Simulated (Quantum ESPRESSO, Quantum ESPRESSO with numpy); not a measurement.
# GaN: deformation potentials from strained cells, part 2 of 2

Wanted: volume and shear deformation potentials of GaN, with elastic constants from the same runs. The cell was relaxed beforehand at this level; its volume lies 6.1 % under that of the starting entry.

Quantum ESPRESSO 7.5; DFT LDA, scalar-relativistic, plane waves, PseudoDojo stringent norm-conserving pseudopotentials.

So far. Step 6 (Ground state of the strained cell: uniform, -1 %): The run ends at a pressure of 7.87 GPa. Step 8 (Ground state of the strained cell: along z, +1 %): The run ends at a pressure of -2.51 GPa.

## 9. Strained cell: along z, +1 %

The input, bands.in:

```
 &control
  verbosity = 'high'
    calculation='bands',
    prefix='x',
    outdir='./tmp',
    pseudo_dir='./pseudo',
 /
 &system
  nbnd = 19
    ibrav=0,
    nat=2,
    ntyp=2,
    ecutwfc=114.0,
    occupations='smearing',
    smearing='gaussian',
    degauss=0.002,
 /
 &electrons
  diago_full_acc = .true.
  diago_thr_init = 1.0d-9
    conv_thr=1.0d-10,
    mixing_beta=0.7,
    electron_maxstep=100,
 /
ATOMIC_SPECIES
 Ga     69.7230  Ga.upf
 N      14.0070  N.upf
CELL_PARAMETERS angstrom
     0.000000000    2.090833171    2.111741503
     2.090833171    0.000000000    2.111741503
     2.090833171    2.090833171    0.000000000
ATOMIC_POSITIONS crystal
 Ga     0.000000000   0.000000000   0.000000000
 N      0.500000000   0.500000000   0.500000000
K_POINTS crystal
 9
   0.000000000  0.500000000  0.500000000 1
   0.500000000  0.000000000  0.500000000 1
   0.500000000  0.500000000  0.000000000 1
   0.000000000 -0.176765029  0.176765029 1
  -0.176765029  0.000000000  0.176765029 1
  -0.176765029  0.176765029  0.000000000 1
  -0.176765029 -0.353530058 -0.176765029 1
  -0.176765029 -0.176765029 -0.353530058 1
  -0.353530058 -0.176765029 -0.176765029 1
```

On the command line:

```sh
$ OMP_NUM_THREADS=1 mpirun -n 4 pw.x -nk 4 -in bands.in > bands.out
```

The log of the run:

```text
[banner, memory and clock lines left out]
Program PWSCF v.7.5

     Atomic positions and unit cell read from directory:
     ./tmp/x.save/

     Message from routine setup:
     using ibrav=0 with symmetry is DISCOURAGED, use correct ibrav instead

     G-vector sticks info

     bravais-lattice index     =            0
     lattice parameter (alat)  =       5.6157  a.u.
     unit-cell volume          =     124.5966 (a.u.)^3
     number of atoms/cell      =            2
     number of atomic types    =            2
     number of electrons       =        26.00
[...]
30.0723  30.3795  43.0775

          k = 0.0000 0.0000 0.7036 (  2538 PWs)   bands (ev):

[...]
30.3316  30.3316  43.1903

          k = 0.0000 0.2512-0.2487 (  2569 PWs)   bands (ev):

[...]
26.4723  32.2203  34.0264

     [... levels at further points cut ...]
          k =-0.0000-0.2512-0.2487 (  2569 PWs)   bands (ev):

  -126.2798 -77.5127 -77.5046 -77.5044  -0.2175   1.4543   1.4649   1.4712
     1.6027   1.8310  10.9745  13.3574  15.7084  21.8799  24.5099  25.7486
    26.4723  32.2203  34.0264

     XML data file, pseudopotentials, collected wavefunctions
```

The job ended after 1.7 s (4 MPI ranks of Arm Neoverse V1, shared host; peak memory 0.25 GiB).

From the highest filled level of the list; bands 1 to 13 are filled. Levels at the listed points:

| k1 | k2 | k3 | band 11 (eV) | band 12 (eV) | band 13 (eV) | band 14 (eV) | band 15 (eV) | band 16 (eV) |
| --- | --- | --- | --- | --- | --- | --- | --- | --- |
| 0 | 0.5 | 0.5 | -7.346 | -3.263 | -3.119 | 0.4963 | 7.752 | 12.01 |
| 0.5 | 0 | 0.5 | -7.346 | -3.263 | -3.119 | 0.4963 | 7.752 | 12.01 |
| 0.5 | 0.5 | 0 | -7.37 | -3.131 | -3.131 | 0.6069 | 7.87 | 11.88 |
| 0 | -0.1768 | 0.1768 | -4.754 | -2.371 | -0.0202 | 6.151 | 8.781 | 10.02 |
| -0.1768 | 0 | 0.1768 | -4.754 | -2.371 | -0.0202 | 6.151 | 8.781 | 10.02 |
| -0.1768 | 0.1768 | 0 | -4.862 | -2.293 | 0 | 6.16 | 8.925 | 9.868 |
| -0.1768 | -0.3535 | -0.1768 | -4.754 | -2.371 | -0.0202 | 6.151 | 8.781 | 10.02 |
| -0.1768 | -0.1768 | -0.3535 | -4.862 | -2.293 | 0 | 6.16 | 8.925 | 9.868 |
| -0.3535 | -0.1768 | -0.1768 | -4.754 | -2.371 | -0.0202 | 6.151 | 8.781 | 10.02 |

## 10. Ground state of the strained cell: along z, -1 %

The same strain reversed: the difference of the two runs gives the linear term.

The cell differs from the one that the last finished run ended in (a 2.972 → 2.942 Å, b 2.972 → 2.942 Å, α 60.2 → 59.8°, β 60.2 → 59.8°, γ 59.7 → 60.3°).

The input, scf.in:

```
 &control
    calculation='scf',
    prefix='x',
    outdir='./tmp',
    pseudo_dir='./pseudo',
    tprnfor=.true.,
    tstress=.true.,
 /
 &system
    ibrav=0,
    nat=2,
    ntyp=2,
    ecutwfc=114.0,
    occupations='smearing',
    smearing='gaussian',
    degauss=0.002,
 /
 &electrons
    conv_thr=1.0d-10,
    mixing_beta=0.7,
    electron_maxstep=100,
 /
ATOMIC_SPECIES
 Ga     69.7230  Ga.upf
 N      14.0070  N.upf
CELL_PARAMETERS angstrom
     0.000000000    2.090833171    2.069924839
     2.090833171    0.000000000    2.069924839
     2.090833171    2.090833171    0.000000000
ATOMIC_POSITIONS crystal
 Ga     0.000000000   0.000000000   0.000000000
 N      0.500000000   0.500000000   0.500000000
K_POINTS automatic
 8 8 8 0 0 0
```

On the command line:

```sh
$ OMP_NUM_THREADS=1 mpirun -n 4 pw.x -nk 4 -in scf.in > scf.out
```

The log of the run:

```text
[banner, memory and clock lines left out]
Program PWSCF v.7.5

     Message from routine setup:
     using ibrav=0 with symmetry is DISCOURAGED, use correct ibrav instead

     G-vector sticks info

     bravais-lattice index     =            0
     lattice parameter (alat)  =       5.5598  a.u.
     unit-cell volume          =     122.1293 (a.u.)^3
     number of atoms/cell      =            2
     number of atomic types    =            2
[...]
Total force =     0.000000     Total SCF correction =     0.000000

     Computing stress (Cartesian axis) and pressure

          total   stress  (Ry/bohr**3)                   (kbar)     P=       24.54
   0.00011660  -0.00000000   0.00000000           17.15       -0.00        0.00
  -0.00000000   0.00011660  -0.00000000           -0.00       17.15       -0.00
   0.00000000   0.00000000   0.00026717            0.00        0.00       39.30

     XML data file, charge density, pseudopotentials, collected wavefunctions
[key lines of the parts left out:]
!    total energy              =    -516.67188797 Ry
the Fermi energy is    16.5486 ev
convergence has been achieved in  10 iterations
```

The job ended after 11 s (4 MPI ranks; peak memory 0.25 GiB).

The run ends at a pressure of 2.45 GPa.

## 11. Strained cell: along z, -1 %

bands.in, as its differences from that of step 9:

```diff
@@ -28,4 +28,4 @@
 CELL_PARAMETERS angstrom
-     0.000000000    2.090833171    2.111741503
-     2.090833171    0.000000000    2.111741503
+     0.000000000    2.090833171    2.069924839
+     2.090833171    0.000000000    2.069924839
      2.090833171    2.090833171    0.000000000
```

On the command line:

```sh
$ OMP_NUM_THREADS=1 mpirun -n 4 pw.x -nk 4 -in bands.in > bands.out
```

The log of the run:

```text
[banner, memory and clock lines left out]
Program PWSCF v.7.5

     Atomic positions and unit cell read from directory:
     ./tmp/x.save/

     Message from routine setup:
     using ibrav=0 with symmetry is DISCOURAGED, use correct ibrav instead

     G-vector sticks info

     bravais-lattice index     =            0
     lattice parameter (alat)  =       5.5598  a.u.
     unit-cell volume          =     122.1293 (a.u.)^3
     number of atoms/cell      =            2
     number of atomic types    =            2
     number of electrons       =        26.00
[...]
30.8175  31.1336  43.8924

          k = 0.0000 0.0000 0.7107 (  2474 PWs)   bands (ev):

[...]
30.8693  30.8693  44.1182

          k = 0.0000 0.2487-0.2512 (  2523 PWs)   bands (ev):

[...]
27.1360  32.8061  34.5459

     [... levels at further points cut ...]
          k =-0.0000-0.2487-0.2512 (  2523 PWs)   bands (ev):

  -125.8493 -77.0820 -77.0815 -77.0737   0.0541   1.8491   1.8697   1.8766
     2.0211   2.2391  11.2945  13.7702  16.1369  22.5004  25.1803  26.1505
    27.1360  32.8061  34.5459

     XML data file, pseudopotentials, collected wavefunctions
```

Wall time 1.7 s (4 MPI ranks); peak memory 0.25 GiB.

From the highest filled level of the list; bands 1 to 13 are filled. Levels at the listed points:

| k1 | k2 | k3 | band 11 (eV) | band 12 (eV) | band 13 (eV) | band 14 (eV) | band 15 (eV) | band 16 (eV) |
| --- | --- | --- | --- | --- | --- | --- | --- | --- |
| 0 | 0.5 | 0.5 | -7.516 | -3.293 | -3.147 | 0.7096 | 7.861 | 12.13 |
| 0.5 | 0 | 0.5 | -7.516 | -3.293 | -3.147 | 0.7096 | 7.861 | 12.13 |
| 0.5 | 0.5 | 0 | -7.489 | -3.283 | -3.283 | 0.5956 | 7.739 | 12.26 |
| 0 | -0.1768 | 0.1768 | -4.842 | -2.367 | 0 | 6.364 | 9.043 | 10.01 |
| -0.1768 | 0 | 0.1768 | -4.842 | -2.367 | 0 | 6.364 | 9.043 | 10.01 |
| -0.1768 | 0.1768 | 0 | -4.73 | -2.446 | -0.0204 | 6.356 | 8.913 | 10.16 |
| -0.1768 | -0.3535 | -0.1768 | -4.842 | -2.367 | 0 | 6.364 | 9.043 | 10.01 |
| -0.1768 | -0.1768 | -0.3535 | -4.73 | -2.446 | -0.0204 | 6.356 | 8.913 | 10.16 |
| -0.3535 | -0.1768 | -0.1768 | -4.842 | -2.367 | 0 | 6.364 | 9.043 | 10.01 |

## 12. Ground state of the strained cell: shear along [111], +1 %

A shear along [111] gives the trigonal potential and C44.

The cell differs from the one that the last finished run ended in (a 2.942 → 2.987 Å, b 2.942 → 2.987 Å, c 2.957 → 2.987 Å, α 59.8 → 58.7°, β 59.8 → 58.7°, γ 60.3 → 58.7°).

scf.in, as its differences from that of step 10:

```diff
@@ -26,5 +26,5 @@
 CELL_PARAMETERS angstrom
-     0.000000000    2.090833171    2.069924839
-     2.090833171    0.000000000    2.069924839
-     2.090833171    2.090833171    0.000000000
+     0.041816663    2.111741503    2.111741503
+     2.111741503    0.041816663    2.111741503
+     2.111741503    2.111741503    0.041816663
 ATOMIC_POSITIONS crystal
```

On the command line:

```sh
$ OMP_NUM_THREADS=1 mpirun -n 4 pw.x -nk 4 -in scf.in > scf.out
```

The log of the run:

```text
[banner, memory and clock lines left out]
Program PWSCF v.7.5

     Message from routine setup:
     using ibrav=0 with symmetry is DISCOURAGED, use correct ibrav instead

     G-vector sticks info

     bravais-lattice index     =            0
     lattice parameter (alat)  =       5.6441  a.u.
     unit-cell volume          =     123.3262 (a.u.)^3
     number of atoms/cell      =            2
     number of atomic types    =            2
[...]
Total force =     0.000000     Total SCF correction =     0.000000

     Computing stress (Cartesian axis) and pressure

          total   stress  (Ry/bohr**3)                   (kbar)     P=       -0.22
  -0.00000147  -0.00031842  -0.00031842           -0.22      -46.84      -46.84
  -0.00031842  -0.00000147  -0.00031842          -46.84       -0.22      -46.84
  -0.00031842  -0.00031842  -0.00000147          -46.84      -46.84       -0.22

     XML data file, charge density, pseudopotentials, collected wavefunctions
[key lines of the parts left out:]
!    total energy              =    -516.67089234 Ry
the Fermi energy is    16.2142 ev
convergence has been achieved in   9 iterations
```

Wall time 11 s (4 MPI ranks); peak memory 0.25 GiB.

The run ends at a pressure of -0.02 GPa.

## 13. Strained cell: shear along [111], +1 %

bands.in, as its differences from that of step 11:

```diff
@@ -28,5 +28,5 @@
 CELL_PARAMETERS angstrom
-     0.000000000    2.090833171    2.069924839
-     2.090833171    0.000000000    2.069924839
-     2.090833171    2.090833171    0.000000000
+     0.041816663    2.111741503    2.111741503
+     2.111741503    0.041816663    2.111741503
+     2.111741503    2.111741503    0.041816663
 ATOMIC_POSITIONS crystal
```

On the command line:

```sh
$ OMP_NUM_THREADS=1 mpirun -n 4 pw.x -nk 4 -in bands.in > bands.out
```

The log of the run:

```text
[banner, memory and clock lines left out]
Program PWSCF v.7.5

     Atomic positions and unit cell read from directory:
     ./tmp/x.save/

     Message from routine setup:
     using ibrav=0 with symmetry is DISCOURAGED, use correct ibrav instead

     G-vector sticks info

     bravais-lattice index     =            0
     lattice parameter (alat)  =       5.6441  a.u.
     unit-cell volume          =     123.3262 (a.u.)^3
     number of atoms/cell      =            2
     number of atomic types    =            2
     number of electrons       =        26.00
[...]
30.5856  30.6715  43.5351

          k =-0.0071-0.0071 0.7144 (  2538 PWs)   bands (ev):

[...]
30.5856  30.6715  43.5351

          k =-0.0000 0.2551-0.2551 (  2545 PWs)   bands (ev):

[...]
26.7061  32.2648  34.1254

     [... levels at further points cut ...]
          k = 0.0050-0.2501-0.2501 (  2539 PWs)   bands (ev):

  -126.0647 -77.2992 -77.2980 -77.2822  -0.1015   1.6342   1.6778   1.6799
     1.8140   2.0307  11.0393  13.5457  16.0200  22.2569  24.9881  25.9679
    26.9990  32.8038  34.4542

     XML data file, pseudopotentials, collected wavefunctions
```

Elapsed: 1.7 s, on 4 MPI ranks; peak memory 0.25 GiB.

From the highest filled level of the list; bands 1 to 13 are filled. Levels at the listed points:

| k1 | k2 | k3 | band 11 (eV) | band 12 (eV) | band 13 (eV) | band 14 (eV) | band 15 (eV) | band 16 (eV) |
| --- | --- | --- | --- | --- | --- | --- | --- | --- |
| 0 | 0.5 | 0.5 | -7.511 | -3.479 | -3.087 | 0.5072 | 7.745 | 11.93 |
| 0.5 | 0 | 0.5 | -7.511 | -3.479 | -3.087 | 0.5072 | 7.745 | 11.93 |
| 0.5 | 0.5 | 0 | -7.511 | -3.479 | -3.087 | 0.5072 | 7.745 | 11.93 |
| 0 | -0.1768 | 0.1768 | -4.798 | -2.406 | -0.1746 | 6.056 | 8.712 | 9.865 |
| -0.1768 | 0 | 0.1768 | -4.798 | -2.406 | -0.1746 | 6.056 | 8.712 | 9.865 |
| -0.1768 | 0.1768 | 0 | -4.798 | -2.406 | -0.1746 | 6.056 | 8.712 | 9.865 |
| -0.1768 | -0.3535 | -0.1768 | -4.981 | -2.474 | 0 | 6.237 | 8.968 | 9.948 |
| -0.1768 | -0.1768 | -0.3535 | -4.981 | -2.474 | 0 | 6.237 | 8.968 | 9.948 |
| -0.3535 | -0.1768 | -0.1768 | -4.981 | -2.474 | 0 | 6.237 | 8.968 | 9.948 |

## 14. Ground state of the strained cell: shear along [111], -1 %

The opposite sign, so that central differences cancel the even orders.

The cell differs from the one that the last finished run ended in (a 2.987 → 2.928 Å, b 2.987 → 2.928 Å, c 2.987 → 2.928 Å, α 58.7 → 61.3°, β 58.7 → 61.3°, γ 58.7 → 61.3°).

scf.in, as its differences from that of step 12:

```diff
@@ -26,5 +26,5 @@
 CELL_PARAMETERS angstrom
-     0.041816663    2.111741503    2.111741503
-     2.111741503    0.041816663    2.111741503
-     2.111741503    2.111741503    0.041816663
+    -0.041816663    2.069924839    2.069924839
+     2.069924839   -0.041816663    2.069924839
+     2.069924839    2.069924839   -0.041816663
 ATOMIC_POSITIONS crystal
```

On the command line:

```sh
$ OMP_NUM_THREADS=1 mpirun -n 4 pw.x -nk 4 -in scf.in > scf.out
```

The log of the run:

```text
[banner, memory and clock lines left out]
Program PWSCF v.7.5

     Message from routine setup:
     using ibrav=0 with symmetry is DISCOURAGED, use correct ibrav instead

     G-vector sticks info

     bravais-lattice index     =            0
     lattice parameter (alat)  =       5.5324  a.u.
     unit-cell volume          =     123.3257 (a.u.)^3
     number of atoms/cell      =            2
     number of atomic types    =            2
[...]
Total force =     0.000000     Total SCF correction =     0.000000

     Computing stress (Cartesian axis) and pressure

          total   stress  (Ry/bohr**3)                   (kbar)     P=       -0.22
  -0.00000148   0.00030226   0.00030226           -0.22       44.46       44.46
   0.00030226  -0.00000148   0.00030226           44.46       -0.22       44.46
   0.00030226   0.00030226  -0.00000148           44.46       44.46       -0.22

     XML data file, charge density, pseudopotentials, collected wavefunctions
[key lines of the parts left out:]
!    total energy              =    -516.67091685 Ry
the Fermi energy is    16.2185 ev
convergence has been achieved in   9 iterations
```

The job ended after 11 s (4 MPI ranks; peak memory 0.25 GiB).

The run ends at a pressure of -0.02 GPa.

## 15. Strained cell: shear along [111], -1 %

bands.in, as its differences from that of step 13:

```diff
@@ -28,5 +28,5 @@
 CELL_PARAMETERS angstrom
-     0.041816663    2.111741503    2.111741503
-     2.111741503    0.041816663    2.111741503
-     2.111741503    2.111741503    0.041816663
+    -0.041816663    2.069924839    2.069924839
+     2.069924839   -0.041816663    2.069924839
+     2.069924839    2.069924839   -0.041816663
 ATOMIC_POSITIONS crystal
```

On the command line:

```sh
$ OMP_NUM_THREADS=1 mpirun -n 4 pw.x -nk 4 -in bands.in > bands.out
```

The log of the run:

```text
[banner, memory and clock lines left out]
Program PWSCF v.7.5

     Atomic positions and unit cell read from directory:
     ./tmp/x.save/

     Message from routine setup:
     using ibrav=0 with symmetry is DISCOURAGED, use correct ibrav instead

     G-vector sticks info

     bravais-lattice index     =            0
     lattice parameter (alat)  =       5.5324  a.u.
     unit-cell volume          =     123.3257 (a.u.)^3
     number of atoms/cell      =            2
     number of atomic types    =            2
     number of electrons       =        26.00
[...]
30.5115  30.7415  43.5362

          k = 0.0071 0.0071 0.7002 (  2526 PWs)   bands (ev):

[...]
30.5115  30.7415  43.5362

          k =-0.0000 0.2451-0.2451 (  2535 PWs)   bands (ev):

[...]
27.0677  32.7866  34.5023

     [... levels at further points cut ...]
          k =-0.0050-0.2501-0.2501 (  2546 PWs)   bands (ev):

  -126.0645 -77.3051 -77.2876 -77.2865  -0.0485   1.6549   1.6666   1.6744
     1.8114   2.0406  11.1966  13.6379  15.8471  22.0881  24.7115  26.0304
    26.5945  32.2670  34.0810

     XML data file, pseudopotentials, collected wavefunctions
```

Elapsed: 1.6 s, on 4 MPI ranks; peak memory 0.25 GiB; 6.3 s of CPU time.

From the highest filled level of the list; bands 1 to 13 are filled. Levels at the listed points:

| k1 | k2 | k3 | band 11 (eV) | band 12 (eV) | band 13 (eV) | band 14 (eV) | band 15 (eV) | band 16 (eV) |
| --- | --- | --- | --- | --- | --- | --- | --- | --- |
| 0 | 0.5 | 0.5 | -7.509 | -3.481 | -3.08 | 0.5094 | 7.749 | 11.94 |
| 0.5 | 0 | 0.5 | -7.509 | -3.481 | -3.08 | 0.5094 | 7.749 | 11.94 |
| 0.5 | 0.5 | 0 | -7.509 | -3.481 | -3.08 | 0.5094 | 7.749 | 11.94 |
| 0 | -0.1768 | 0.1768 | -4.952 | -2.495 | 0 | 6.234 | 8.988 | 9.847 |
| -0.1768 | 0 | 0.1768 | -4.952 | -2.495 | 0 | 6.234 | 8.988 | 9.847 |
| -0.1768 | 0.1768 | 0 | -4.952 | -2.495 | 0 | 6.234 | 8.988 | 9.847 |
| -0.1768 | -0.3535 | -0.1768 | -4.821 | -2.38 | -0.1703 | 6.071 | 8.694 | 10.01 |
| -0.1768 | -0.1768 | -0.3535 | -4.821 | -2.38 | -0.1703 | 6.071 | 8.694 | 10.01 |
| -0.3535 | -0.1768 | -0.1768 | -4.821 | -2.38 | -0.1703 | 6.071 | 8.694 | 10.01 |

## 16. Deformation potentials

Levels of different cells share no zero. Differences between bands need none; single edges are taken against the potential at the nuclei and a deep semicore band.

This step: DFT LDA, scalar-relativistic, plane waves, PseudoDojo stringent norm-conserving pseudopotentials (Quantum ESPRESSO with numpy post-processing).

This step gave:

* bulk modulus: 249.2 GPa
* conduction volume potential: -5.812 eV, from the deepest semicore band
* valence volume potential: 0.775 eV, from the deepest semicore band
* C11: 384.6 GPa
* C12: 180.3 GPa
* C44: 228.2 GPa
* Ξu of the X valleys: 11.23 eV, Herring-Vogt Xi_u of that conduction valley
* effective acoustic potentials: 9.54 eV, electrons, as the scattering model takes them: the volume part, with a shear part where a uniaxial potential or b and d were obtained; below cubic symmetry the r.m.s. over the strain directions that were run, each counted once
* volume deformation potential of the gap: -6.587 eV, dE_gap/dlnV
* pressure coefficient of the gap: 26.4 meV/GPa

Central differences at +-0.01; hydro per unit volume strain; trig: xy = yz = xz; mean over a degenerate set; potential at the nuclei: smooth potential under a Gaussian of 0.2 Å, mean over atoms; neither reference gives absolute potentials. Deformation, by row:

| strain | band | point | kx (Å⁻¹) | ky (Å⁻¹) | kz (Å⁻¹) | dE/d(strain), from the electrostatic potential at the nuclei (eV) | the same from the deepest semicore band (eV) | lowest branch less the mean (eV) | highest branch less the mean (eV) |
| --- | --- | --- | --- | --- | --- | --- | --- | --- | --- |
| hydro | conduction | X | -1.503 | 0 | 0 | -5.534 | -5.812 | - | - |
| hydro | valence | Γ-K 0.47 | 0 | 0.531 | -0.531 | 1.053 | 0.775 | - | - |
| zz | conduction | X | -1.503 | 0 | 0 | -9.28 | -9.553 | - | - |
| zz | conduction | X | 0 | 0 | -1.503 | 1.951 | 1.679 | - | - |
| zz | valence | Γ-K 0.47 | 0 | 0.531 | -0.531 | 0.376 | 0.104 | - | - |
| zz | valence | Γ-K 0.47 | 0.531 | -0.531 | 0 | 2.404 | 2.132 | - | - |
| trig | conduction | X | -1.503 | 0 | 0 | 0.031 | 0.029 | - | - |
| trig | valence | Γ-K 0.47 | 0 | 0.531 | -0.531 | -8.589 | -8.591 | - | - |
| trig | valence | Γ-K 0.47 | -0.531 | 0 | -0.531 | 8.657 | 8.655 | - | - |

One per cent more volume, by uniform scaling, moves the gap of 0.61 eV by -66 meV.

## 17. What came out

```json
{
  "bulk modulus": "249.2 GPa",
  "conduction volume potential": "-5.812 eV, from the deepest semicore band",
  "valence volume potential": "0.775 eV, from the deepest semicore band",
  "C11": "384.6 GPa",
  "C12": "180.3 GPa",
  "C44": "228.2 GPa",
  "Ξu of the X valleys": "11.23 eV, Herring-Vogt Xi_u of that conduction valley",
  "effective acoustic potentials": "9.54 eV, electrons, as the scattering model takes them: the volume part, with a shear part where a uniaxial potential or b and d were obtained; below cubic symmetry the r.m.s. over the strain directions that were run, each counted once",
  "volume deformation potential of the gap": "-6.587 eV, dE_gap/dlnV",
  "pressure coefficient of the gap": "26.4 meV/GPa"
}
```

In words: The gap changes by -6.59 eV per unit of uniform volume strain, and by 26 meV per GPa of hydrostatic pressure. Uniform shrinking of the cell opens the gap. A stretch along a cube axis splits the equivalent conduction valleys, which repopulates them and changes the conductivity mass. Differences between bands need no reference. Shifts of a single edge depend on the reference, and neither one used here is absolute. Spin–orbit coupling is left out, which can shift and split bands of the heavier elements.

[Launcher and loader lines and one remark on files are left out of these logs.]

[Logs are printed without paths, hosts, clocks, repeated set-up lines and the standing remarks that a program may print on its own settings, such as how far it seeks lower states.]

[Hosts, paths, dates, database ids (printed as entryN), source tags and the programs' standing remarks are cut or masked in the printed files.]
